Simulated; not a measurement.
# Optical response of a layer of SnS2 (model structure), part 3 of 3

Wanted: the polarisability per area and the absorbance of a SnS2 (model structure) sheet. The cell was made here by substitution or stacking, whether or not such a phase is known.

DFT, PBE, plane-wave PAW, default files, scalar-relativistic, independent-particle optical response without local fields.

So far. Step 3 (Ground state and bands): There is a gap, 1.58 eV on the path, so no carriers' term is needed. The cell is left with forces up to 0.02 eV/Å after its relaxation.

### 5. Static response with local fields

Perturbation theory gives the static response with local fields and the functional's kernel, and it needs no empty bands.

This step: DFT, PBE, plane-wave PAW, default files, scalar-relativistic, static field response by perturbation theory with local fields.

input.yaml reads:

```yaml
crystal:
  lattice:
    - [3.7020261613, -8.02081e-05, 0.0]
    - [1.8510848793, 3.2060072481, 0.0]
    - [0.0, 0.0, 17.95]
  atoms:
    - { symbol: Sn, position: [-0.0003911158, -0.0003911158, 0.4999997826] }
    - { symbol: S, position: [0.3329409938, 0.3329409938, 0.5822444029] }
    - { symbol: S, position: [0.6662755221, 0.6662755221, 0.4177555971] }
  periodic: [true, true, false]
kpoints:
  mp_grid: { grid: [8, 8, 1] }
scf:
  occupations: { method: fixed }
hamiltonian:
  xc: pbe
  pseudopotentials: { kind: paw }
dielectric: {}
```

Started as:

```bash
> dft run input.yaml --threads 4 --pin off --max-ram 8192MiB --backend cpu --events-out ev --progress --plain --runs-dir out
```

Numbers of over 12 decimals in the logs are rounded to 6 here.

The log of the run:

```text
[...]
Warning: crystal.symmetry: narrowed to the stabiliser of the run's FFT grids — unitary ops 12 → 2. A dielectric: run reduces its k-points by its symmetry operations and, unless it solves one direction alone, fills in the field directions that it does not solve by them, which is exact only for operations that map its FFT grids onto themselves: under any other, a row that it fills in would bear another direction's share of the grids' error, or an atom's Born charges a like atom's. Excluded: 10 operations. The run can therefore solve more perturbations, solve them on more k-points, or both, and cost more. [rest of the remark cut]
[...]
Crystal: 3 atoms, lattice volume = 352.567 Å³
Basis set: ecut = 420 eV, 6903 PW (Γ), exchange–correlation on 50×50×400 points (8 copies of the dense FFT grid, shifted against one another)
Bands: 17, of which v1, the nominal top of the filled ones, is band 13 counted from 1 (12 counted from 0)
Symmetry: 12 space group operations
k-points: 34 of 64 (irreducible under 1 space group operation, time reversal used)
[...]
SCF iter   1: F=—  HF=-7829.477226 eV  |F-HF|=—  |Δ(HF+E_count)|=         —  Δρ=7.90e-4  dr2=4.90e-3  ethr=1.77e-3  ⟨swp⟩=8.3  Hψ=3666  notcnv=0  defer=62
[...]
SCF iter   9: F=-7829.477353 eV  HF=-7829.477353 eV  |F-HF|=7.28e-12  |Δ(HF+E_count)|=  6.35e-10  Δρ=4.70e-8  dr2=5.54e-12  ethr=1.00e-12  ⟨swp⟩=15.7  Hψ=4179  notcnv=0
SCF 1 converged in 9 iterations: F = -7829.477353 eV  dr2 = 5.54e-12
[...]
DFPT response loops at Γ: preconditioner auto → none (the input reference at scf.mixing.eps_inf says where Resta's filter doesn't serve); β = 0.50; Broyden in place of MSR1
── the response to a field inside a basis, on 8×8×1 k-points: an SCF that follows is theirs, and a resumed run solves both again ──
Bands: 14, of which v1, the nominal top of the filled ones, is band 13 counted from 1 (12 counted from 0)
k-points: 20 of 64 (irreducible under 2 space group operations, time reversal used)
[...]
Eigensolver: Dense (20 Hₖ)
SCF iter   1: F=—  HF=-7829.473962 eV  |F-HF|=—  |Δ(HF+E_count)|=         —  Δρ=3.84e-5  dr2=1.77e-6  ethr=1.00e-1
[...]
SCF iter   4: F=-7829.473965 eV  HF=-7829.473965 eV  |F-HF|=1.00e-8  |Δ(HF+E_count)|=   2.91e-8  Δρ=2.09e-6  dr2=2.08e-8  ethr=7.17e-10
SCF 1 converged in 4 iterations: F = -7829.473965 eV  dr2 = 2.08e-8
[...]
SCF converged after 9 iterations
Free energy (F): -7829.477353 eV
[...]
Internal energy: -7829.477353 eV  (E = F + TS)
E sigma→0 (E₀):  -7829.477353 eV
Fermi energy:    -6.835066 eV
[...]
--- Band table (eV; the first three rows and the last of 34) ---
  k-point 0: bands = [... 9 lower, -7.3056, -7.3056, -6.9363, -6.9363, -4.5153, -3.0407, -1.4321, -1.4321]
  k-point 1: bands = [... 9 lower, -7.7284, -7.5184, -7.4916, -6.8351, -4.0295, -2.3709, -1.5065, -1.0799]
  k-point 2: bands = [... 9 lower, -8.4413, -8.3617, -7.3443, -6.8888, -4.2861, -1.9471, -0.6228, -0.4663]
  k-point 33: bands = [... 9 lower, -9.0083, -8.7355, -7.2588, -7.0650, -5.2544, -2.0405, -0.4192, -0.3816]
--- Dielectric response (ions clamped): 3 representative field directions + reference, inside a basis on a mesh of 64 k-points (Σ response iterations 15) ---
  ε∞ (high-frequency dielectric tensor):
        2.437148     0.000000     0.000000
        0.000000     2.437148     0.000000
        0.000000     0.000000     1.160229
  α∞ (the layer's polarisability for a field applied outside it; Å, Gaussian; ε∞ is over the cell's 29.705 Å):
        3.397218     0.000000     0.000000
        0.000000     3.397218     0.000000
        0.000000     0.000000     0.378759
  Born effective charges Z* (e; rows j = field, columns β = displacement):
    site 0:
         4.88975    0.00000    0.00000
         0.00000    4.88975    0.00000
         0.00000    0.00000    0.35526
    site 1:
        -2.44487   -0.00000   -0.00000
        -0.00000   -2.44487   -0.00000
        -0.00000   -0.00000   -0.17763
    site 2:
        -2.44487   -0.00000   -0.00000
        -0.00000   -2.44487   -0.00000
        -0.00000   -0.00000   -0.17763
  Z* charge neutrality: 1.198e-2 e pre-enforcement
  solved inside a basis spanned on kpoints, on 8×8×1 k-points, its susceptibility summed on 12×12×1: ε∞ is read to err by 7.1e-3, Z* by 4.6e-2 e (field_mesh: kpoints solves on kpoints); Z* is corrected for what the basis lacks
```

Run time: 25 s. Hardware: 4 threads of Intel Xeon 6975P-C (Granite Rapids), shared host; peak memory 1.3 GiB.

Numbers from this step:

```
static polarisability along x : 3.397 Å
```

Polarisability per area with local fields (Å):

```
3.40 0.00 0.00
0.00 3.40 0.00
0.00 0.00 0.38
```

Diagonal elements. Born, by row:

```
atom  Z*xx (e)  Z*yy (e)  Z*zz (e)
 Sn1      4.89      4.89     0.355
  S2    -2.445    -2.445    -0.178
  S3    -2.445    -2.445    -0.178
```

The principal values of the polarisability per area with local fields are 0.38, 3.40 and 3.40 Å.

### 6. What came out

```json
{"gap on the path": "1.58 eV", "least direct gap on the path": "1.81 eV", "static polarisability along x": "3.67 Å", "onset (0.5 % absorbance, or the direct gap if higher)": "2.08 eV", "strongest absorbance peak": "5.10 eV", "peak absorbance": "25.6 %", "static polarisability along x (static response with local fields)": "3.40 Å"}
```

In words: At this level (PBE, independent particles) the SnS2 sheet has a static in-plane polarisability of 3.67 Å (3.40 Å with local fields) and absorbs 0.8 % of green light at normal incidence. The gap is indirect (1.58 eV), so absorption without phonons can begin only at the direct gap of 1.81 eV. In the base run the highest peak of the absorbance is 25.6 % of normally incident light, at 5.10 eV (E ∥ x, up to 10 eV). With local fields and the functional's kernel the static response is 3.40 against 3.67 for independent particles (-7 %). In the base spectrum excitons and phonon-assisted transitions are missing, and so are local fields; PBE gaps are as a rule too small, which pulls the onset down and the polarisability up. In the base run ε includes the program's bounded estimate of what the bands above those summed add. Spin-orbit coupling is left out although heavy atoms are present. In the base run the cell is 17.9 Å high, and the in-plane polarisability is (ε − 1) times that height over 4π; a run in another cell uses its own height. Besides steps told in other documents, this task had 1 step that the program refused or didn't finish; those not told in a step above aren't shown.

[Logs are printed without paths, hosts, clocks, repeated set-up lines and the standing remarks that a program may print on its own settings, such as how far it seeks lower states.]

[Hosts, paths, dates, database ids (printed as entryN), source tags and the programs' standing remarks are cut or masked in the printed files.]
